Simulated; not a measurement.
**Rb: what the settings do to the optical spectrum**

Aim: to see which settings the spectrum of Rb depends on, and what each costs. The cell comes from an older database entry, whose edges can differ from later determinations, mostly by under a per cent.

Method: DFT, PBE, plane-wave PAW, default files, scalar-relativistic, independent-particle optical response without local fields.

The database entry behind the starting cell lists a temperature near 78 K, so it need not match the best structure at ambient conditions.

### Step 1. The structure

The structure is cubic, space group Im-3m (No. 229). The conventional cell has a = 5.605 Å, b = 5.605 Å, c = 5.605 Å, α = 90.00°, β = 90.00°, γ = 90.00°. Nearest to Rb lie 8 Rb at 4.85 Å.

### Step 2. Spectrum

The spectrum is a sum over vertical transitions between filled and empty bands at the fixed density, so many empty bands are needed.

Contents of input.yaml:

```yaml
crystal:
  lattice:
    - [-2.8025, 2.8025, 2.8025]
    - [2.8025, -2.8025, 2.8025]
    - [2.8025, 2.8025, -2.8025]
  atoms:
    - { symbol: Rb, position: [0.0, 0.0, 0.0] }
kpoints:
  mp_grid: { grid: [8, 8, 8] }
scf:
  occupations: { method: fermi_dirac, width: 0.05 }
hamiltonian:
  xc: pbe
  pseudopotentials: { kind: paw }
output:
  optics:
    e_range: [0, 20]
    de: 0.05
    sigma: 0.1
    drude_damping: 0.05
    nscf_kmesh: { grid: [10, 10, 10] }
    bands: { spectra_wanted_up_to: 20 }
```

Launch:

```sh
$ dft run input.yaml --threads 4 --pin off --max-ram 8192MiB --backend cpu --events-out ev --progress --plain --runs-dir out
```

Numbers of over 12 decimals in the logs are rounded to 6 here.

Log:

```text
[...]
Crystal: 1 atoms, lattice volume = 88.043 Å³
Basis set: ecut = 420 eV, 1721 PW (Γ)
Bands: 9, of which v1, the nominal top of the filled ones, is band 5 counted from 1 (4 counted from 0)
[...]
Space group: Im-3m (ITA 229), of the structure as read, at distance tolerance 4.4e-5 Å
k-points: 29 of 512
[...]
SCF 1 converged in 9 iterations: F = -3267.347685 eV  dr2 = 3.06e-12
[...]
SCF converged after 9 iterations
Free energy (F): -3267.347685 eV
[...]
Fermi energy:    2.105256 eV
[...]
(head of the table of spectra)
# intraband_term = drude
# n_periodic_directions = 3
# eps1_interband_at_0(xx yy zz xy xz yz) = 1.942688 1.942688 1.942688 0.000000 -0.000000 0.000000
# eps1_interband_at_0_completed(xx yy zz) = 1.944597 1.944597 1.944597
# k_sum = mesh_cells
# eps2_relative_error = 0.0051
# drude_weight_relative_error = 0.0047
# eps1_interband_at_0_relative_error = 0.0174
# f_sum_interband_n_eff(xx yy zz) = 7.467126 7.467126 7.467126
# f_sum_interband_n_eff_momentum_only(xx yy zz) = 7.703463 7.703463 7.703463
# fermi_ev = 2.089451
# fermi_mp_grid = 10 10 10
# fermi_mp_shift = 0 0 0
# occupation_method = fermi_dirac
# smearing_width_ev = 5e-2
# drude_damping_ev = 5e-2
# drude_plasma_energy_squared_ev2(xx yy zz xy xz yz) = 14.215944 14.215944 14.215944 -0.000000 -0.000000 0.000000
# drude_plasma_energy_ev(xx yy zz) = 3.770404 3.770404 3.770404
# f_sum_intraband_n_eff(xx yy zz) = 0.907733 0.907733 0.907733
# f_sum_n_eff(xx yy zz) = 8.374859 8.374859 8.374859 of n_electrons = 9.000000
```

The job ended after 6.1 s (4 threads of Intel Xeon Platinum 8488C (Sapphire Rapids), shared host; peak memory 1.1 GiB; 22 s of CPU time).

Read-outs, printed or worked out from the files:

```
main peak of the optical conductivity above 1 eV, first axis : 19.31 eV
centre of weight of the strongest loss peak in the window    : 3.374 eV
Drude plasma energy, first axis                              : 3.770 eV
bands summed                                                 : 44
spectra valid up to                                          : 28.06 eV
program's estimate of the k-sum error in Im epsilon          : 0.51 %
electrons in the f-sum                                       : 8.375
```

The Im ε, any direction has structure finer than the step of the table below, so its rows give means over 1 eV, whole bins alone (the curve runs from 0.3 to 20 eV). Peaks (eV: height): 15.6: 1.18, 18.2: 2.27, 19.3: 2.17.

Im ε, any direction against photon energy; means over each step:

| photon energy (eV) | Im ε, any direction |
| --- | --- |
| 1 | 1.78 |
| 2 | 0.667 |
| 3 | 0.232 |
| 4 | 0.149 |
| 5 | 0.177 |
| 6 | 0.174 |
| 7 | 0.137 |
| 8 | 0.0527 |
| 9 | 0.0182 |
| 10 | 0.0118 |
| 11 | 0.00863 |
| 12 | 0.00359 |
| 13 | 0.200 |
| 14 | 0.439 |
| 15 | 0.734 |
| 16 | 0.826 |
| 17 | 1.08 |
| 18 | 1.64 |
| 19 | 1.10 |

### Step 3. Functional LDA

Another local or semilocal functional on the same cell shows how much of the result is the choice of functional.

This step: DFT, LDA, plane-wave PAW, default files, scalar-relativistic, independent-particle optical response without local fields.

Changes to input.yaml since step 2:

```diff
@@ -12,3 +12,3 @@
 hamiltonian:
-  xc: pbe
+  xc: lda
   pseudopotentials: { kind: paw }
```

Log:

```text
[...]
Crystal: 1 atoms, lattice volume = 88.043 Å³
Basis set: ecut = 420 eV, 1721 PW (Γ)
Bands: 9, of which v1, the nominal top of the filled ones, is band 5 counted from 1 (4 counted from 0)
[...]
k-points: 29 of 512
[...]
SCF 1 converged in 9 iterations: F = -3170.742584 eV  dr2 = 1.63e-12
[...]
SCF converged after 9 iterations
Free energy (F): -3170.742584 eV
[...]
Fermi energy:    1.877593 eV
[...]
(head of the table of spectra)
# intraband_term = drude
# n_periodic_directions = 3
[...]
# eps1_interband_at_0_completed(xx yy zz) = 2.059291 2.059291 2.059291
# k_sum = mesh_cells
# eps2_relative_error = 0.0051
# drude_weight_relative_error = 0.0055
# eps1_interband_at_0_relative_error = 0.0169
# f_sum_interband_n_eff(xx yy zz) = 7.460126 7.460126 7.460126
# f_sum_interband_n_eff_momentum_only(xx yy zz) = 7.724076 7.724076 7.724076
# fermi_ev = 1.863205
# fermi_mp_grid = 10 10 10
# fermi_mp_shift = 0 0 0
# occupation_method = fermi_dirac
# smearing_width_ev = 5e-2
# drude_damping_ev = 5e-2
[...]
# drude_plasma_energy_ev(xx yy zz) = 3.763834 3.763834 3.763834
# f_sum_intraband_n_eff(xx yy zz) = 0.904572 0.904572 0.904572
# f_sum_n_eff(xx yy zz) = 8.364698 8.364698 8.364698 of n_electrons = 9.000000
```

Wall time 5.8 s (4 threads); peak memory 1 GiB; 21 s of CPU time.

This step gave:

| Quantity | Value |
| --- | --- |
| main peak of the optical conductivity above 1 eV, first axis | 18.04 eV |
| centre of weight of the strongest loss peak in the window | 3.428 eV |
| Drude plasma energy, first axis | 3.764 eV |
| spectra valid up to | 28.05 eV |
| electrons in the f-sum | 8.365 |

The Im ε has structure finer than the step of the table below, so its rows give means over 1 eV, whole bins alone (the curve runs from 0.3 to 20 eV). Peaks (eV: height): base run 15.6: 1.18, 18.2: 2.27, 19.3: 2.17; functional LDA 15.5: 1.27, 18.1: 2.40, 19.1: 2.11.

The runs together. Im ε against photon energy; means over each step:

| photon energy (eV) | base run | functional LDA |
| --- | --- | --- |
| 1 | 1.78 | 1.89 |
| 2 | 0.667 | 0.811 |
| 3 | 0.232 | 0.276 |
| 4 | 0.149 | 0.163 |
| 5 | 0.177 | 0.184 |
| 6 | 0.174 | 0.176 |
| 7 | 0.137 | 0.105 |
| 8 | 0.0527 | 0.0392 |
| 9 | 0.0182 | 0.0132 |
| 10 | 0.0118 | 0.00997 |
| 11 | 0.00863 | 0.00920 |
| 12 | 0.00359 | 0.00350 |
| 13 | 0.200 | 0.230 |
| 14 | 0.439 | 0.457 |
| 15 | 0.734 | 0.833 |
| 16 | 0.826 | 0.826 |
| 17 | 1.08 | 1.19 |
| 18 | 1.64 | 1.58 |
| 19 | 1.10 | 1.20 |

The Drude plasma energy along the first axis hardly moves (3.770 to 3.764 eV) and the centre of weight of the strongest loss peak goes from 3.37 to 3.43 eV, at about the same cost.

### Step 4. Functional r2SCAN

The geometry of step 2 again, with the functional and the cutoff changed.

One rung up from the GGA: a meta-GGA.

This step: DFT, r2SCAN, plane-wave PAW, default files, scalar-relativistic, independent-particle optical response without local fields.

Changes to input.yaml since step 3:

```diff
@@ -12,3 +12,3 @@
 hamiltonian:
-  xc: lda
+  xc: r2scan
   pseudopotentials: { kind: paw }
```

Total energies of two functionals don't compare. The cutoff isn't typed and follows the default for these files.

Log:

```text
[...]
Crystal: 1 atoms, lattice volume = 88.043 Å³
Basis set: ecut = 500 eV, 2243 PW (Γ), exchange–correlation on 144×144×144 points (64 copies of the dense FFT grid, shifted against one another)
Bands: 9, of which v1, the nominal top of the filled ones, is band 5 counted from 1 (4 counted from 0)
[...]
k-points: 29 of 512
[...]
SCF 1 converged in 8 iterations: F = -3277.991140 eV  dr2 = 4.51e-14
[...]
SCF converged after 8 iterations
Free energy (F): -3277.991140 eV
[...]
Fermi energy:    2.174685 eV
[...]
(head of the table of spectra)
# intraband_term = drude
# n_periodic_directions = 3
[...]
# eps1_interband_at_0_completed(xx yy zz) = 1.647790 1.647790 1.647790
# k_sum = mesh_cells
# eps2_relative_error = 0.0057
# drude_weight_relative_error = 0.0034
# eps1_interband_at_0_relative_error = 0.0140
# f_sum_interband_n_eff(xx yy zz) = 7.865094 7.865094 7.865094
# f_sum_interband_n_eff_momentum_only(xx yy zz) = 7.369384 7.369384 7.369384
# fermi_ev = 2.154076
# fermi_mp_grid = 10 10 10
# fermi_mp_shift = 0 0 0
# occupation_method = fermi_dirac
# smearing_width_ev = 5e-2
# drude_damping_ev = 5e-2
[...]
# drude_plasma_energy_ev(xx yy zz) = 3.915194 3.915194 3.915194
# f_sum_intraband_n_eff(xx yy zz) = 0.978789 0.978789 0.978789
# f_sum_n_eff(xx yy zz) = 8.843882 8.843882 8.843882 of n_electrons = 9.000000
```

Elapsed: 10 s, on 4 threads; peak memory 1.2 GiB; 39 s of CPU time.

Read-outs, printed or worked out from the files:

- main peak of the optical conductivity above 1 eV, first axis: 19.38 eV
- centre of weight of the strongest loss peak in the window: 3.414 eV
- Drude plasma energy, first axis: 3.915 eV
- spectra valid up to: 30.01 eV
- program's estimate of the k-sum error in Im epsilon: 0.57 %
- electrons in the f-sum: 8.844

The Im ε has structure finer than the step of the table below, so its rows give means over 0.5 eV, whole bins alone (the curve runs from 0.3 to 20 eV). Peaks (eV: height): base run 15.60: 1.18, 18.20: 2.27, 19.30: 2.17; functional r2SCAN 16.50: 1.02, 19.35: 2.07.

The runs together. Table of Im ε by photon energy; means over each step:

| photon energy (eV) | base run | functional r2SCAN |
| --- | --- | --- |
| 1.0 | 1.33 | 1.07 |
| 1.5 | 1.06 | 0.653 |
| 2.0 | 0.644 | 0.436 |
| 2.5 | 0.351 | 0.250 |
| 3.0 | 0.226 | 0.163 |
| 3.5 | 0.157 | 0.120 |
| 4.0 | 0.142 | 0.0924 |
| 4.5 | 0.168 | 0.114 |
| 5.0 | 0.164 | 0.165 |
| 5.5 | 0.229 | 0.169 |
| 6.0 | 0.113 | 0.209 |
| 6.5 | 0.221 | 0.118 |
| 7.0 | 0.115 | 0.228 |
| 7.5 | 0.0884 | 0.159 |
| 8.0 | 0.0506 | 0.131 |
| 8.5 | 0.0270 | 0.0849 |
| 9.0 | 0.0168 | 0.0496 |
| 9.5 | 0.0152 | 0.0303 |
| 10.0 | 0.00951 | 0.0248 |
| 10.5 | 0.0142 | 0.0142 |
| 11.0 | 0.00767 | 0.0144 |
| 11.5 | 0.00473 | 0.0115 |
| 12.0 | 0.00331 | 0.00643 |
| 12.5 | 0.00505 | 0.00452 |
| 13.0 | 0.214 | 0.00327 |
| 13.5 | 0.323 | 0.0818 |
| 14.0 | 0.421 | 0.296 |
| 14.5 | 0.625 | 0.306 |
| 15.0 | 0.696 | 0.523 |
| 15.5 | 1.02 | 0.523 |
| 16.0 | 0.768 | 0.629 |
| 16.5 | 0.665 | 0.894 |
| 17.0 | 1.14 | 0.641 |
| 17.5 | 1.36 | 0.560 |
| 18.0 | 1.92 | 0.901 |
| 18.5 | 0.887 | 1.28 |
| 19.0 | 0.969 | 1.50 |
| 19.5 | 1.72 | 1.45 |

The Drude plasma energy along the first axis goes from 3.77 to 3.92 eV and the centre of weight of the strongest loss peak goes from 3.37 to 3.41 eV, at 1.7 times the base run's time.

### Step 5. Spin-orbit coupling

Spin-orbit coupling splits p, d and f bands, most on heavy atoms, and doubles the states to solve for.

This step: DFT, PBE, plane-wave PAW, default files, with spin-orbit coupling, independent-particle optical response without local fields.

Changes to input.yaml since step 4:

```diff
@@ -12,4 +12,7 @@
 hamiltonian:
-  xc: r2scan
-  pseudopotentials: { kind: paw }
+  xc: pbe
+  pseudopotentials: { kind: paw_fr }
+magnetization:
+  noncollinear: true
+  spin_orbit: true
 output:
```

Log:

```text
[...]
Crystal: 1 atoms, lattice volume = 88.043 Å³
Basis set: ecut = 420 eV, 1721 PW (Γ)
Bands: 18, of which v1, the nominal top of the filled ones, is band 9 counted from 1 (8 counted from 0)
[...]
k-points: 29 of 512
[...]
SCF 1 converged in 9 iterations: F = -3267.860508 eV  dr2 = 3.02e-12
[...]
SCF converged after 9 iterations
Magnetization: |M| = 0.0000 μB,  M = (+0.0000, +0.0000, +0.0000) μB
[...]
Free energy (F): -3267.860508 eV
[...]
Fermi energy:    2.104990 eV
[...]
(head of the table of spectra)
# intraband_term = drude
# n_periodic_directions = 3
[...]
# eps1_interband_at_0_completed(xx yy zz) = 1.944442 1.944442 1.944442
# k_sum = mesh_cells
# eps2_relative_error = 0.0050
# drude_weight_relative_error = 0.0047
# eps1_interband_at_0_relative_error = 0.0174
# f_sum_interband_n_eff(xx yy zz) = 7.467651 7.467651 7.467651
# f_sum_interband_n_eff_momentum_only(xx yy zz) = 7.701224 7.701224 7.701224
# fermi_ev = 2.089181
# fermi_mp_grid = 10 10 10
# fermi_mp_shift = 0 0 0
# occupation_method = fermi_dirac
# smearing_width_ev = 5e-2
# drude_damping_ev = 5e-2
[...]
# drude_plasma_energy_ev(xx yy zz) = 3.769785 3.769785 3.769785
# f_sum_intraband_n_eff(xx yy zz) = 0.907435 0.907435 0.907435
# f_sum_n_eff(xx yy zz) = 8.375086 8.375086 8.375086 of n_electrons = 9.000000
```

Wall time 47 s (4 threads); peak memory 1.8 GiB.

This step gave:

| Item | Value |
| --- | --- |
| main peak of the optical conductivity above 1 eV, first axis | 18.92 eV |
| centre of weight of the strongest loss peak in the window | 3.373 eV |
| Drude plasma energy, first axis | 3.770 eV |
| bands summed | 88 |
| spectra valid up to | 28.05 eV |
| program's estimate of the k-sum error in Im epsilon | 0.5 % |
| electrons in the f-sum | 8.375 |

The Im ε has structure finer than the step of the table below, so its rows give means over 1 eV, whole bins alone (the curve runs from 0.3 to 20 eV). Peaks (eV: height): base run 15.6: 1.18, 18.2: 2.27, 19.3: 2.17; spin-orbit coupling 15.3: 1.01, 17.9: 1.97, 18.9: 1.93, 19.8: 1.45.

The runs together. Im ε against photon energy; means over each step:

| photon energy (eV) | base run | spin-orbit coupling |
| --- | --- | --- |
| 1 | 1.78 | 1.78 |
| 2 | 0.667 | 0.667 |
| 3 | 0.232 | 0.232 |
| 4 | 0.149 | 0.149 |
| 5 | 0.177 | 0.177 |
| 6 | 0.174 | 0.174 |
| 7 | 0.137 | 0.138 |
| 8 | 0.0527 | 0.0529 |
| 9 | 0.0182 | 0.0183 |
| 10 | 0.0118 | 0.0118 |
| 11 | 0.00863 | 0.00865 |
| 12 | 0.00359 | 0.00434 |
| 13 | 0.200 | 0.201 |
| 14 | 0.439 | 0.456 |
| 15 | 0.734 | 0.779 |
| 16 | 0.826 | 0.765 |
| 17 | 1.08 | 1.10 |
| 18 | 1.64 | 1.35 |
| 19 | 1.10 | 1.31 |

The Drude plasma energy along the first axis stays at 3.77 eV and the centre of weight of the strongest loss peak stays at 3.37 eV, at 7.8 times the base run's time.

### Step 6. Cost and result

Times are for 4 threads of Intel Xeon Platinum 8488C (Sapphire Rapids), shared host. Results by setting:

| no. | run | Drude plasma energy, first axis (eV) | centre of weight of the strongest loss peak in the window (eV) | time | memory (GiB) |
| --- | --- | --- | --- | --- | --- |
| 1 | spectrum | 3.770 | 3.374 | 6.1 s | 1.1 |
| 2 | functional LDA | 3.764 | 3.428 | 5.8 s | 1.0 |
| 3 | functional r2SCAN | 3.915 | 3.414 | 10 s | 1.2 |
| 4 | spin-orbit coupling | 3.770 | 3.373 | 47 s | 1.8 |

### Step 7. Outcome

```yaml
main_peak_of_the_optical_conductivity_above_1_ev_first_axis: 19.3 eV
drude_plasma_energy_first_axis: 3.77 eV
centre_of_weight_of_the_strongest_loss_peak_in_the_window_first_axis: 3.37 eV
```

What this shows: The Drude plasma energy along the first axis moves most in “functional r2SCAN” (+4 %). It changes by under 1 % in “functional LDA” and “spin-orbit coupling”. Along x the bare Drude plasma energy is 3.8 eV; Re ε first rises through zero at 3.36 eV. Across the runs of step 6 the Drude plasma energy, first axis runs from 3.76 eV (functional LDA) to 3.92 eV (functional r2SCAN), while the wall time spans a factor of 8.1. In the base run ε includes the program's bounded estimate of what the bands above those summed add. The carriers' damping of 0.05 eV is typed, not computed; at 0.8 eV the carriers give 84 % of Im ε along the first axis; the rest comes from the sum over bands, which at low energy also holds close bands and the noise of the mesh. The Fermi-Dirac width of 0.05 eV acts as an electron temperature of 580 K in the carriers' term.

[Logs are printed without paths, hosts, clocks, repeated set-up lines and the standing remarks that a program may print on its own settings, such as how far it seeks lower states.]

[Hosts, paths, dates, database ids (printed as entryN), source tags and the programs' standing remarks are cut or masked in the printed files.]
